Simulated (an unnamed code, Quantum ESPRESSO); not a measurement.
## SnAs: vibrational entropy S against temperature, fitted and tested on a withheld row

The database entry behind the starting cell differs from later determinations by our own check (an axis about 0.7 % short against later determinations), so it need not match the best structure at ambient conditions.

System: SnAs, 1 Sn and 1 As in the cell, space group Fm-3m. Cell as run: a = 4.040, b = 4.040, c = 4.040 Å, angles 60.0, 60.0, 60.0°, 2 atoms.

Method: DFT PBEsol, scalar-relativistic, plane waves, GBRV ultrasoft pseudopotentials (Quantum ESPRESSO 7.5). Settings shared by all rows: cutoff 40 Ry, 12×12×12 k-mesh, Marzari-Vanderbilt occupations, smearing width 0.02 Ry, 4×4×4 q-mesh, acoustic sum rule “crystal”, DOS mesh 14×14×14. λ is 0.49 by Gaussian broadening on the dense mesh and 0.46 by the unnamed code's sums without a broadening; neither is converged in the meshes. QE GBRV and the unnamed code, PseudoDojo differ by 0.8 cm⁻¹ in the root mean square and by 1.4 cm⁻¹ at most, 0.9 % of the highest mode compared (acoustic modes at Γ left out; ph.x's values are those before the sum rule); the two use different potentials, and the cell was not relaxed for the second set. These are harmonic frequencies at zero temperature: anharmonic shifts and linewidths and thermal expansion are left out. The runs are without spin polarisation, although the cell has an odd electron count or an open d or f shell, so a magnetic state was not tested.

Harmonic thermodynamic functions per atom, summed over the density of states scaled to three modes an atom; melting is ignored.

Results; the value marked ? is withheld:

| temperature (K) | vibrational entropy S (J/mol-atom/K) |
| --- | --- |
| 0 | 0.00 |
| 50 | 6.15 |
| 100 | 17.42 |
| 200 | 32.75 |
| 300 | 42.47 |
| 400 | 49.51 |
| 500 | 55.01 |
| 600 | 59.52 |
| 700 | ? |
| 800 | 66.66 |
| 900 | 69.59 |
| 1000 | 72.21 |

**Question.** Fit the rows given and predict the vibrational entropy S at temperature = 700 K.

**Law.** At high temperature the harmonic entropy is S = 3R [ln(T/θ₀) + 1] + b/T², with kθ₀ the geometric mean of ħω, so S − 3R ln T is a straight line in 1/T² (3R = 24.943 J/(mol K), T in K). Only rows from 300 K up are used. In symbols, S − 3R ln T = c0 + c1 (10⁴/T²), with vibrational entropy S in J/mol-atom/K.

**Fit.** Least squares on 7 rows: the means are 0.0399084 for 10⁴/T² and -100.006 for S − 3R ln T; the sums about the means are Sxx = 0.00797109 and Sxy = 0.0230166. So c1 = Sxy/Sxx = 2.8875 and c0 = -100.006 − c1 × 0.0399084 = -100.121.

| temperature (K) | 10⁴/T² | S − 3R ln T | computed | fit | computed − fit |
| --- | --- | --- | --- | --- | --- |
| 300 | 0.11111 | -99.8017 | 42.47 | 42.472 | -0.002 |
| 400 | 0.0625 | -99.9375 | 49.51 | 49.507 | 0.003 |
| 500 | 0.04 | -100.0035 | 55.01 | 55.008 | 0.002 |
| 600 | 0.027778 | -100.0412 | 59.52 | 59.520 | 0.000 |
| 800 | 0.015625 | -100.0769 | 66.66 | 66.661 | -0.001 |
| 900 | 0.012346 | -100.0849 | 69.59 | 69.590 | 0.000 |
| 1000 | 0.01 | -100.0929 | 72.21 | 72.211 | -0.001 |

The intercept is 3R (1 − ln θ₀), so θ₀ = exp(1 − c0/3R) = 150 K, or 105 cm⁻¹.

**Prediction.** At temperature = 700 K, 10⁴/T² = 0.020408, the fit gives S − 3R ln T = -100.0621, so the law predicts 63.344 J/mol-atom/K. The computed value is 63.34 J/mol-atom/K, within one unit of its last digit of the prediction. The row lies between fitted rows, so this is an interpolation.

Wall times in the study that this comes from, which may hold more runs than are used here (PBEsol, SnAs, 2 atoms, k-mesh 12×12×12, cutoff 40 Ry, q-mesh 4×4×4), on shared hosts:

| program | run | hardware | wall time |
| --- | --- | --- | --- |
| Quantum ESPRESSO's ph.x | phonons by linear response | 8 MPI ranks of Intel Xeon at 2.70GHz | 47 min |
| Quantum ESPRESSO's matdyn.x | phonon density of states, Eliashberg function | 1 thread of Intel Xeon at 2.70GHz | 30 s |

Each time is that of one step. Some steps read the files of earlier runs, which need not all be listed here.

[Hosts, paths, dates, database ids (printed as entryN), source tags and the programs' standing remarks are cut or masked in the printed files.]
